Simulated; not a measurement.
Records of electronic-structure calculations.

```cif
data_mgrh
_symmetry_space_group_name_H-M 'Pm-3m'
_symmetry_Int_Tables_number 221
_cell_length_a 3.0826
_cell_length_b 3.0826
_cell_length_c 3.0826
_cell_angle_alpha 90.000
_cell_angle_beta 90.000
_cell_angle_gamma 90.000
_cell_volume 29.29
loop_
_atom_site_label
_atom_site_type_symbol
_atom_site_symmetry_multiplicity
_atom_site_Wyckoff_symbol
_atom_site_fract_x
_atom_site_fract_y
_atom_site_fract_z
_atom_site_occupancy
Mg1 Mg 1 a 0.00000 0.00000 0.00000 1
Rh1 Rh 1 b 0.50000 0.50000 0.50000 1
_calc_subject 'MgRh (Pm-3m): the cell at rest'
_calc_method 'DFT PBEsol, scalar-relativistic, plane waves, PAW; PAW set soft_1'
_calc_program 'unnamed code'
_calc_settings_of_one_run 'cutoff 420 eV, 16×16×16 k-mesh, Methfessel-Paxton occupations, smearing width 0.2 eV, PAW set soft 1'
_calc_cost '3 runs, 8.5 s in all on 4 threads of Arm Neoverse V1, shared host (the runs of this entry)'
_calc_notes 'The runs are without spin polarisation, although the cell has an odd electron count. The PAW files were made for PBE and serve the other functionals too.'
_calc_space_group_after_relaxation_within_0p01_a 'Pm-3m'
_calc_lattice_constant_a '3.083 Å'
_calc_lattice_constant_b '3.083 Å'
_calc_lattice_constant_c '3.083 Å'
_calc_volume_per_atom '14.6 Å³'
```

[Logs are printed without paths, hosts, clocks, repeated set-up lines and the standing remarks that a program may print on its own settings, such as how far it seeks lower states.]

[Hosts, paths, dates, database ids (printed as entryN), source tags and the programs' standing remarks are cut or masked in the printed files.]
